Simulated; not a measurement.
# GaN (F-43m): H_i (antibonding, by N), q = 0

How does the lattice of GaN (F-43m) respond to H_i (antibonding, by N) at charge 0, and which states lie at the filling edge? The model is a cell of 54 host atoms with 1 H put in.

Calculated with an electronic-structure code; plane-wave PAW DFT, r2SCAN; relaxation and single points of a defect supercell.

## (1) The structure

The cell holds 55 atoms: 27 Ga, 27 N and 1 H. Its edges and angles: a = 9.542 Å, b = 9.542 Å, c = 9.542 Å, α = 60.0°, β = 60.0°, γ = 60.0°. It derives from GaN (space group F-43m). Nearest the centre at fractional (0.461, 0.284, 0.461): H55 at 0.00 Å, N28 at 1.03 Å, Ga45 at 1.88 Å, Ga29 at 1.88 Å, Ga27 at 1.88 Å, N40 at 2.41 Å, N24 at 2.41 Å, N22 at 2.41 Å.

As a file:

```xyz
55
Lattice="0.0000 6.7472 6.7472 6.7472 0.0000 6.7472 6.7472 6.7472 0.0000" Properties=species:S:1:pos:R:3 pbc="T T T"
Ga    0.0000    0.0000    0.0000
N     1.1245    1.1245    1.1245
Ga    2.2491    2.2491    0.0000
N     3.3736    3.3736    1.1245
Ga    4.4981    4.4981    0.0000
N     5.6227    5.6227    1.1245
Ga    2.2491    0.0000    2.2491
N     3.3736    1.1245    3.3736
Ga    4.4981    2.2491    2.2491
N     5.6227    3.3736    3.3736
Ga    6.7472    4.4981    2.2491
N     7.8717    5.6227    3.3736
Ga    4.4981    0.0000    4.4981
N     5.6227    1.1245    5.6227
Ga    6.7472    2.2491    4.4981
N     7.8717    3.3736    5.6227
Ga    8.9962    4.4981    4.4981
N    10.1208    5.6227    5.6227
Ga    0.0000    2.2491    2.2491
N     1.1245    3.3736    3.3736
Ga    2.2491    4.4981    2.2491
N     3.3736    5.6227    3.3736
Ga    4.4981    6.7472    2.2491
N     5.6227    7.8717    3.3736
Ga    2.2491    2.2491    4.4981
N     3.3736    3.3736    5.6227
Ga    4.4981    4.4981    4.4981
N     5.6227    5.6227    5.6227
Ga    6.7472    6.7472    4.4981
N     7.8717    7.8717    5.6227
Ga    4.4981    2.2491    6.7472
N     5.6227    3.3736    7.8717
Ga    6.7472    4.4981    6.7472
N     7.8717    5.6227    7.8717
Ga    8.9962    6.7472    6.7472
N    10.1208    7.8717    7.8717
Ga    0.0000    4.4981    4.4981
N     1.1245    5.6227    5.6227
Ga    2.2491    6.7472    4.4981
N     3.3736    7.8717    5.6227
Ga    4.4981    8.9962    4.4981
N     5.6227   10.1208    5.6227
Ga    2.2491    4.4981    6.7472
N     3.3736    5.6227    7.8717
Ga    4.4981    6.7472    6.7472
N     5.6227    7.8717    7.8717
Ga    6.7472    8.9962    6.7472
N     7.8717   10.1208    7.8717
Ga    4.4981    4.4981    8.9962
N     5.6227    5.6227   10.1208
Ga    6.7472    6.7472    8.9962
N     7.8717    7.8717   10.1208
Ga    8.9962    8.9962    8.9962
N    10.1208   10.1208   10.1208
H     5.0280    6.2173    5.0280
```

Known beforehand: the electronic dielectric constant, 6.01, and the static one, 10.56, computed on the host (DFPT, PBEsol, on the r2SCAN cell), and a cell off the functional's own equilibrium shifts the ionic part.

The cell's shortest repeat is 9.5 Å.

Spin is on, and the cell's moment is fixed at 1 μB.

## (2) Relaxing the atoms, r2SCAN

Random displacements of about 0.05 Å break the site symmetry at the start, so that the relaxation can reach a distorted minimum if there is one. Forces are taken on a 2×2×2 shifted mesh. The electron count is odd, so at least one spin is unpaired; this run locks the moment at 1 μB.

The input, q0_M1.relax/input.yaml:

```yaml
crystal:
  lattice:
    - [0.0, 6.7471812, 6.7471812]
    - [6.7471812, 0.0, 6.7471812]
    - [6.7471812, 6.7471812, 0.0]
  atoms:
    - { symbol: Ga, position: [0.0, 0.0, 0.0] }
    - { symbol: "N", position: [0.08333333, 0.08333333, 0.08333333] }
    - { symbol: Ga, position: [0.0, 0.0, 0.33333333] }
    - { symbol: "N", position: [0.08333333, 0.08333333, 0.41666667] }
    - { symbol: Ga, position: [0.0, 0.0, 0.66666667] }
    - { symbol: "N", position: [0.08333333, 0.08333333, 0.75] }
    - { symbol: Ga, position: [0.0, 0.33333333, 0.0] }
    - { symbol: "N", position: [0.08333333, 0.41666667, 0.08333333] }
    - { symbol: Ga, position: [0.0, 0.33333333, 0.33333333] }
    - { symbol: "N", position: [0.08333333, 0.41666667, 0.41666667] }
    - { symbol: Ga, position: [0.0, 0.33333333, 0.66666667] }
    - { symbol: "N", position: [0.08333333, 0.41666667, 0.75] }
    - { symbol: Ga, position: [0.0, 0.66666667, 0.0] }
    - { symbol: "N", position: [0.08333333, 0.75, 0.08333333] }
    - { symbol: Ga, position: [0.0, 0.66666667, 0.33333333] }
    - { symbol: "N", position: [0.08333333, 0.75, 0.41666667] }
    - { symbol: Ga, position: [0.0, 0.66666667, 0.66666667] }
    - { symbol: "N", position: [0.08333333, 0.75, 0.75] }
    - { symbol: Ga, position: [0.33333333, 0.0, 0.0] }
    - { symbol: "N", position: [0.41666667, 0.08333333, 0.08333333] }
    - { symbol: Ga, position: [0.33333333, 0.0, 0.33333333] }
    - { symbol: "N", position: [0.41666667, 0.08333333, 0.41666667] }
    - { symbol: Ga, position: [0.33333333, 0.0, 0.66666667] }
    - { symbol: "N", position: [0.41666667, 0.08333333, 0.75] }
    - { symbol: Ga, position: [0.33333333, 0.33333333, 0.0] }
    - { symbol: "N", position: [0.41666667, 0.41666667, 0.08333333] }
    - { symbol: Ga, position: [0.33333333, 0.33333333, 0.33333333] }
    - { symbol: "N", position: [0.41666667, 0.41666667, 0.41666667] }
    - { symbol: Ga, position: [0.33333333, 0.33333333, 0.66666667] }
    - { symbol: "N", position: [0.41666667, 0.41666667, 0.75] }
    - { symbol: Ga, position: [0.33333333, 0.66666667, 0.0] }
    - { symbol: "N", position: [0.41666667, 0.75, 0.08333333] }
    - { symbol: Ga, position: [0.33333333, 0.66666667, 0.33333333] }
    - { symbol: "N", position: [0.41666667, 0.75, 0.41666667] }
    - { symbol: Ga, position: [0.33333333, 0.66666667, 0.66666667] }
    - { symbol: "N", position: [0.41666667, 0.75, 0.75] }
    - { symbol: Ga, position: [0.66666667, 0.0, 0.0] }
    - { symbol: "N", position: [0.75, 0.08333333, 0.08333333] }
    - { symbol: Ga, position: [0.66666667, 0.0, 0.33333333] }
    - { symbol: "N", position: [0.75, 0.08333333, 0.41666667] }
    - { symbol: Ga, position: [0.66666667, 0.0, 0.66666667] }
    - { symbol: "N", position: [0.75, 0.08333333, 0.75] }
    - { symbol: Ga, position: [0.66666667, 0.33333333, 0.0] }
    - { symbol: "N", position: [0.75, 0.41666667, 0.08333333] }
    - { symbol: Ga, position: [0.66666667, 0.33333333, 0.33333333] }
    - { symbol: "N", position: [0.75, 0.41666667, 0.41666667] }
    - { symbol: Ga, position: [0.66666667, 0.33333333, 0.66666667] }
    - { symbol: "N", position: [0.75, 0.41666667, 0.75] }
    - { symbol: Ga, position: [0.66666667, 0.66666667, 0.0] }
    - { symbol: "N", position: [0.75, 0.75, 0.08333333] }
    - { symbol: Ga, position: [0.66666667, 0.66666667, 0.33333333] }
    - { symbol: "N", position: [0.75, 0.75, 0.41666667] }
    - { symbol: Ga, position: [0.66666667, 0.66666667, 0.66666667] }
    - { symbol: "N", position: [0.75, 0.75, 0.75] }
    - { symbol: H, position: [0.460735, 0.284462, 0.460735] }
  host:
    repeats: [3, 3, 3]
    atoms:
      - { symbol: Ga, position: [0.0, 0.0, 0.0] }
      - { symbol: "N", position: [0.25, 0.25, 0.25] }
basis:
  ecutwfc: 500
  xc_grid: 2
hamiltonian:
  xc: r2scan
kpoints:
  mp_grid: { grid: [2, 2, 2], shift: [0.5, 0.5, 0.5] }
magnetization:
  spin_polarized: true
  initial_magnetization: 1
  spin_locking: { lock_magnetization: hard }
scf:
  occupations: { method: fixed }
  max_iter: 80
output:
  forces: true
  charged_corrections:
    epsilon: 6.01
    static_epsilon: 10.56
    defect_position: [0.460735, 0.284462, 0.460735]
relax:
  f_tol: 0.02
  max_steps: 80
  random_displacement: { amplitude: 0.05, seed: 87 }
checkpoint:
  write: "../q0_M1.relax.run"
  compress: false
  write_wavefunctions: true
  write_every: 100000
```

The run is started by

```console
> dft run input.yaml --threads 4 --pin off --max-ram 7536MiB --backend cpu --events-out ev --progress --plain --runs-dir out
```

Numbers of over 12 decimals in the logs are rounded to 6 here.

What it wrote:

```text
[... repeated set-up lines and file paths are left out, and long positions are rounded to six places ...]
Warning: This run holds its total moment fixed (magnetization.spin_locking.lock_magnetization: hard) and mixes its density by anderson or broyden (scf.mixing.algorithm, typed or taken by auto). [...]
Engine: dft, aarch64-unknown-linux-gnu
Pseudopotentials: kind: paw
Pseudopotential: Ga, paw, valence charge 13, recommended cutoff 500 eV (meta_gga), Ga.paw
Pseudopotential: N, paw, valence charge 5, recommended cutoff 500 eV (meta_gga), N.paw
Pseudopotential: H, paw, valence charge 1, recommended cutoff 500 eV (meta_gga), H.paw
Functional definition: r2SCAN
  parameter k0 = 0.174
  parameter k1 = 0.065
  parameter a1 = 4.9479
  exchange = r2scan_x(k0 = k0, k1 = k1, a1 = a1)
  correlation = r2scan_c
Crystal: 55 atoms, lattice volume = 614.323 Å³
Basis set: ecut = 500 eV, 15593 PW (Γ), exchange–correlation on 144×144×144 points (8 copies of the dense FFT grid, shifted against one another)
Bands: 299, of which v1, the nominal top of the filled ones, is band 244 counted from 1 (243 counted from 0)
Symmetry: 1 space group operations
k-points: 4 of 8 (time reversal used)
Non-local potential: Ga, projectors of the file, l = 0: 2, l = 1: 2, l = 2: 3, l = 3: 1
Non-local potential: N, projectors of the file, l = 0: 2, l = 1: 2, l = 2: 1
Non-local potential: H, projectors of the file, l = 0: 2, l = 1: 1
PAW form: soft (Blöchl's): semilocal exchange-correlation on the pseudo side does not see the compensation charge
PAW frozen core: Ga, regenerated for the run's functional (the file was generated under x = pbe(κ = 0.804, μ = 0.219515), c = pbe(β = 0.066725))
PAW frozen core: N, regenerated for the run's functional (the file was generated under x = pbe(κ = 0.804, μ = 0.219515), c = pbe(β = 0.066725))
PAW one-centre angular grid: Ga, 590 points (default); XC on 160 Gauss nodes
PAW one-centre angular grid: N, 302 points (default); XC on 160 Gauss nodes
PAW one-centre angular grid: H, 302 points (default); XC on 160 Gauss nodes
Initial density: superposition of atomic densities (chi_scale 0.1, normalization cell, long waves kept (reshape's long-wave potential 0.04 eV rms))
Starting moments: Σ|m| = 1 μB on 55 of 55 sites
Initial wavefunctions: pseudopotential atomic-orbital guess
Functional: x = r2scan, c = r2scan; τ floored in thin density (d = 2e-4 eV/Å³)
SCF iter   1: F=—  HF=-112785.653299 eV  |F-HF|=—  |Δ(HF+E_count)|=         —  Δρ=5.48e-2 (↑5.29e-2 ↓5.48e-2)  dr2=6.56e1  dr2_τ=2.09e0  dr2_m=2.50e-2  M=1.000 μB ∫|m|=1.030 μB  β_m=1.20  ethr=3.10e-3  ⟨swp⟩=4.2  Hψ=6791  notcnv=0  defer=402
preconditioner: auto → Resta (q_TF=auto, 2.625 Å⁻¹)  ε∞=4.4  [insulator: Δε(μ)=0.584 eV  Ē_g=17.943 eV  n_scr=168 (ndim 8)  ℏωp=33.1 eV  f_vac=0.000  ε∞_Penn≈4.4]
spin=Collinear: Resta preconditioning applied to the charge; magnetization (m = ρ↑ − ρ↓) channel mixes plain (no charge-response kernel on spin).
SCF iter   2: F=—  HF=-112774.602619 eV  |F-HF|=—  |Δ(HF+E_count)|=    1.11e1  Δρ=3.32e-2 (↑3.32e-2 ↓3.27e-2)  dr2=2.24e1  dr2_τ=1.13e-1  dr2_m=1.04e-3  M=1.000 μB ∫|m|=1.068 μB  β_m=1.20  ethr=3.10e-3  ⟨swp⟩=2.0  Hψ=4576  notcnv=0  defer=413  κ⁻¹=1.0e0(r=1)
SCF iter   3: F=—  HF=-112772.558289 eV  |F-HF|=—  |Δ(HF+E_count)|=    2.04e0  Δρ=1.54e-2 (↑1.51e-2 ↓1.54e-2)  dr2=3.40e0  dr2_τ=2.29e-2  dr2_m=1.12e-3  M=1.000 μB ∫|m|=1.084 μB  β_m=1.20  ethr=3.10e-3  ⟨swp⟩=2.1  Hψ=3962  notcnv=0  defer=419  κ⁻¹=7.9e-2(r=2)
SCF iter   4: F=—  HF=-112772.634438 eV  |F-HF|=—  |Δ(HF+E_count)|=   7.61e-2  Δρ=9.28e-3 (↑9.28e-3 ↓9.12e-3)  dr2=1.14e0  dr2_τ=1.24e-2  dr2_m=2.07e-4  M=1.000 μB ∫|m|=1.078 μB  β_m=1.20  ethr=6.97e-4  ⟨swp⟩=2.0  Hψ=2638  notcnv=0  defer=425  κ⁻¹=8.1e-3(r=3)
SCF iter   5: F=—  HF=-112772.664469 eV  |F-HF|=—  |Δ(HF+E_count)|=   3.00e-2  Δρ=2.15e-3 (↑2.15e-3 ↓1.75e-3)  dr2=4.34e-2  dr2_τ=4.63e-4  dr2_m=5.93e-4  M=1.000 μB ∫|m|=1.072 μB  β_m=1.20  ethr=2.33e-4  ⟨swp⟩=2.1  Hψ=2825  notcnv=0  defer=427  κ⁻¹=2.4e-4(r=4)
SCF iter   6: F=—  HF=-112772.679930 eV  |F-HF|=—  |Δ(HF+E_count)|=   1.55e-2  Δρ=1.52e-3 (↑1.32e-3 ↓1.52e-3)  dr2=2.11e-2  dr2_τ=1.58e-4  dr2_m=1.13e-4  M=1.000 μB ∫|m|=1.080 μB  β_m=1.20  ethr=8.92e-6  ⟨swp⟩=2.1  Hψ=3385  notcnv=0  defer=428  κ⁻¹=2.0e-4(r=5)
SCF iter   7: F=—  HF=-112772.690338 eV  |F-HF|=—  |Δ(HF+E_count)|=   1.04e-2  Δρ=4.61e-4 (↑4.61e-4 ↓3.72e-4)  dr2=2.12e-3  dr2_τ=2.35e-5  dr2_m=6.58e-5  M=1.000 μB ∫|m|=1.082 μB  β_m=1.20  ethr=4.33e-6  ⟨swp⟩=2.5  Hψ=3961  notcnv=0  defer=428  κ⁻¹=3.3e-5(r=6)
SCF iter   8: F=—  HF=-112772.690847 eV  |F-HF|=—  |Δ(HF+E_count)|=   5.09e-4  Δρ=1.38e-4 (↑1.38e-4 ↓1.36e-4)  dr2=2.69e-4  dr2_τ=3.68e-6  dr2_m=1.74e-6  M=1.000 μB ∫|m|=1.078 μB  β_m=1.20  ethr=4.36e-7  ⟨swp⟩=2.0  Hψ=4308  notcnv=0  defer=428  κ⁻¹=1.2e-5(r=7)
SCF iter   9: F=—  HF=-112772.690978 eV  |F-HF|=—  |Δ(HF+E_count)|=   1.31e-4  Δρ=7.40e-5 (↑6.97e-5 ↓7.40e-5)  dr2=4.44e-5  dr2_τ=1.06e-6  dr2_m=1.39e-6  M=1.000 μB ∫|m|=1.078 μB  β_m=1.20  ethr=5.53e-8  ⟨swp⟩=3.0  Hψ=3949  notcnv=0  defer=428  κ⁻¹=1.4e-6(r=8)
[...]
relax step   3: F+E_penalty+E_count = -112774.60157707 eV  Δ(F+E_penalty+E_count) = -4.683e-1 eV  max|allowed force component| = 2.480e-1 eV/Å  Δτ_max = 0.0885 Å  (8 SCF iters, dr2 threshold 9.61e-5 eV, accepted)
relax step   4: F+E_penalty+E_count = -112774.63259561 eV  Δ(F+E_penalty+E_count) = -3.102e-2 eV  max|allowed force component| = 9.230e-2 eV/Å  Δτ_max = 0.0437 Å  (8 SCF iters, dr2 threshold 3.84e-6 eV, accepted)
relax step   5: F+E_penalty+E_count = -112774.63472421 eV  Δ(F+E_penalty+E_count) = -2.129e-3 eV  max|allowed force component| = 1.953e-1 eV/Å  Δτ_max = 0.0323 Å  (8 SCF iters, dr2 threshold 5.32e-7 eV, accepted)
relax step   6: F+E_penalty+E_count = -112774.63672356 eV  Δ(F+E_penalty+E_count) = -1.999e-3 eV  max|allowed force component| = 4.863e-2 eV/Å  Δτ_max = 0.0146 Å  (6 SCF iters, dr2 threshold 5.28e-6 eV, accepted)
[...]
relax step   7: F+E_penalty+E_count = -112774.63699632 eV  Δ(F+E_penalty+E_count) = -2.728e-4 eV  max|allowed force component| = 6.981e-3 eV/Å  Δτ_max = 0.0070 Å  (8 SCF iters, accepted)
NSCF: frozen V_eff on 4 k-points
the band table was solved once a step of the walk had ended and its energy, with any forces and stress, was formed, with the checks that follow a solve (9456 applications of the Hamiltonian). They found nothing against the state; [...]
iter 1 solved again at ethr=1.96e-12 eV; its pass at ethr=3.10e-3 eV (dr2=9.57e-9 eV) is discarded
SCF iter   1: F=—  HF=-112774.636996 eV  |F-HF|=—  |Δ(HF+E_count)|=         —  Δρ=7.86e-7 (↑7.86e-7 ↓7.10e-7)  dr2=9.58e-9  dr2_τ=1.01e-10  dr2_m=3.08e-10  M=1.000 μB ∫|m|=1.080 μB  β_m=1.20  ethr=1.96e-12  ⟨swp⟩=2.0  Hψ=7978  notcnv=0
SCF iter   2: F=-112774.636996 eV  HF=-112774.636996 eV  |F-HF|=3.41e-9  |Δ(HF+E_count)|=   3.09e-9  Δρ=5.45e-7 (↑5.38e-7 ↓5.45e-7)  dr2=5.63e-9  dr2_τ=4.42e-11  dr2_m=1.32e-11  M=1.000 μB ∫|m|=1.080 μB  ethr=1.96e-12  ⟨swp⟩=2.0  Hψ=4372  notcnv=0
SCF 8 converged in 2 iterations: F = -112774.636996 eV  dr2 = 5.63e-9
NSCF: frozen V_eff on 4 k-points
the band table was solved once a step of the walk had ended and its energy, with any forces and stress, was formed, with the checks that follow a solve (7227 applications of the Hamiltonian). They found nothing against the state; [...]
SCF converged after 2 iterations
Stability not checked: this state was not tested for a lower state beside it, because the mixer in use, unlike msr1, does not test its closes by its own steps (another_mixer; see scf.mixing.algorithm and scf.lower_state_search)
Magnetization: 1.0000 μB (244.0000 up, 243.0000 down)
Absolute magnetization: 1.0448 μB (∫|ρ↑−ρ↓|, with the PAW one-centre terms)
Spin contamination: 0.0004 ħ² per cell (⟨S²⟩ above its minimum at these occupations)
Per-site moments (μB) at R_I (Å): [(0.00191295, 0.802830), (0.017703, 0.802980), (0.00389926, 0.802902), [... 52 left out ...]
Free energy (F): -112774.636996 eV
Harris-Foulkes:  -112774.636996 eV  (|F-HF|=3.41e-9)
Internal energy: -112774.636996 eV  (E = F + TS)
E sigma→0 (E₀):  -112774.636996 eV
Fermi energy:    12.754843 (↑ 13.211819, ↓ 9.430345) eV
--- Per-component energies (eV) ---
  E_band       = -392.336711
  E_kinetic    = 6696.103590
  E_local      = -52615.289021  (includes V_loc(G=0)·N_el)
  E_nonlocal   = 12863.533235
  E_hartree    = 24274.392166
  E_xc         = -3301.744598
  E_vxc        = -3898.259985  (∫ρ·V_xc dr)
  E_paw        = -57700.512992  (= ΣΔE_a)
  E_vpaw       = -12200.457675  (= ΣTr[D̂ρ^β])
  E_aug_tail   = -0.001048  (compensation charges beyond the density's cutoff)
  E_vtau       = 213.250103  (kinetic-family band-sum trace: ∫τ·v_τ [+ j·A + Jᵃ·Aᵃ] dr)
  E_ewald      = -42972.687198
  E_core_change = -18.431130  (= ΣΔE_core)
  E_smearing   = -0.000000  (= −TS)
  E_closure    = -0.000000  (closes the sum)
  Σ components = -112774.636996   (vs F -112774.636996, Δ=0.00e0)
--- Forces (eV/Å), atoms counted from 1 ---
  atom   1  Ga     0.00021127     0.00006578     0.00026220
  atom   2  N      0.00116851    -0.00026363     0.00114545
  [... 19 atoms left out ...]
  atom  22  N     -0.00214442    -0.00253303    -0.00172805
  [... 1 atom left out ...]
  atom  24  N      0.00288050     0.00150965    -0.00191825
  [... 2 atoms left out ...]
  atom  27  Ga     0.00124120     0.00628694     0.00103014
  atom  28  N     -0.00214410     0.00136902    -0.00173487
  atom  29  Ga    -0.00702930    -0.00137940     0.00149974
  [... 9 atoms left out ...]
  atom  39  Ga     0.00109385     0.00083582    -0.00095770
  atom  40  N     -0.00236678     0.00164883     0.00281717
  atom  41  Ga    -0.00110952     0.00019867    -0.00072580
  [... 3 atoms left out ...]
  atom  45  Ga     0.00127342    -0.00085649    -0.00644952
  [... 9 atoms left out ...]
  atom  55  H     -0.00366237     0.00467344    -0.00438319
  max |Σ_I F_I| component: 2.84e-3 eV/Å
--- Band table (eV; the first three rows and the last of 8) ---
  k-point 0 ↑: bands = ["-8.0413", "-7.1520", "-6.7524", "-6.6078", [... 291 left out ...] "18.9874", "19.6515", "20.0270", "20.1598"]
  k-point 1 ↑: bands = ["-8.0306", "-7.0106", "-6.8623", "-6.7288", [... 291 left out ...] "19.0614", "19.1827", "19.4208", "19.6772"]
  [... further k-points left out ...]
--- Relaxed structure (7 steps of the walk, 7 accepted, 0 SCFs on fresh bases) ---
  F+E_penalty+E_count = -112774.63699632 eV   max|allowed force component| = 6.981e-3 eV/Å
  atoms:
    - { symbol: Ga, position: [-0.000926, 0.000375, 3.734810454909931e-5] }
    - { symbol: N, position: [0.083082, 0.082507, 0.084048] }
    [... 19 atoms left out ...]
    - { symbol: N, position: [0.415241, 0.084380, 0.416208] }
    [... 1 atom left out ...]
    - { symbol: N, position: [0.415241, 0.084294, 0.751111] }
    [... 2 atoms left out ...]
    - { symbol: Ga, position: [0.323931, 0.333840, 0.324912] }
    - { symbol: N, position: [0.425115, 0.389487, 0.426103] }
    - { symbol: Ga, position: [0.324085, 0.333763, 0.683922] }
    [... 9 atoms left out ...]
    - { symbol: Ga, position: [0.666576, 0.000764, 0.331872] }
    - { symbol: N, position: [0.750141, 0.084299, 0.416207] }
    - { symbol: Ga, position: [0.666622, 0.000681, 0.667591] }
    [... 3 atoms left out ...]
    - { symbol: Ga, position: [0.682948, 0.333770, 0.325058] }
    [... 9 atoms left out ...]
    - { symbol: H, position: [0.469137, 0.256634, 0.470052] }
```

The job ended after 17 min (4 threads of Arm Neoverse V1, shared host; peak memory 6.1 GiB).

Step by step:

| step | energy less that of the first step (eV) | largest force component (eV/Å) |
| --- | --- | --- |
| 1 | 0.0000 | 2.4070 |
| 2 | -1.4422 | 1.2402 |
| 3 | -1.9105 | 0.2480 |
| 4 | -1.9415 | 0.0923 |
| 5 | -1.9436 | 0.1953 |
| 6 | -1.9456 | 0.0486 |
| 7 | -1.9459 | 0.0070 |

The atoms that moved most (Å, from the sites as typed, ahead of the random displacement, the mean shift of all atoms taken out):

| atom | dx | dy | dz | length |
| --- | --- | --- | --- | --- |
| H55 | -0.125 | 0.119 | -0.125 | 0.213 |
| N28 | -0.120 | 0.120 | -0.120 | 0.208 |
| Ga27 | -0.054 | -0.121 | -0.054 | 0.143 |
| Ga29 | 0.119 | 0.054 | -0.053 | 0.141 |
| Ga45 | -0.053 | 0.054 | 0.119 | 0.141 |
| Ga33 | 0.034 | -0.036 | 0.035 | 0.061 |
| N10 | 0.016 | -0.022 | -0.009 | 0.029 |
| N46 | 0.016 | 0.009 | 0.022 | 0.029 |

The largest force component ends at 0.0070 eV/Å, within the tolerance of 0.02 eV/Å. The energy fell by 1.95 eV, counted from the randomly displaced start.

Neighbours of H55 at the end:

| atom | distance (Å) |
| --- | --- |
| N28 | 1.035 |
| Ga27 | 2.064 |
| Ga45 | 2.069 |
| Ga29 | 2.069 |
| N22 | 2.277 |
| N40 | 2.284 |
| N24 | 2.284 |
| Ga39 | 2.717 |
| Ga23 | 2.718 |
| Ga41 | 2.723 |

(Continued in part 2 of 2.)

[Logs are printed without paths, hosts, clocks, repeated set-up lines and the standing remarks that a program may print on its own settings, such as how far it seeks lower states.]

[Hosts, paths, dates, database ids (printed as entryN), source tags and the programs' standing remarks are cut or masked in the printed files.]

[A defect's name tells the site on which it was built; relaxed atoms can leave that site.]

[For some hosts the program warned that the k-mesh of the response run may be too coarse for force constants and the static dielectric constant; such warnings are not shown here.]
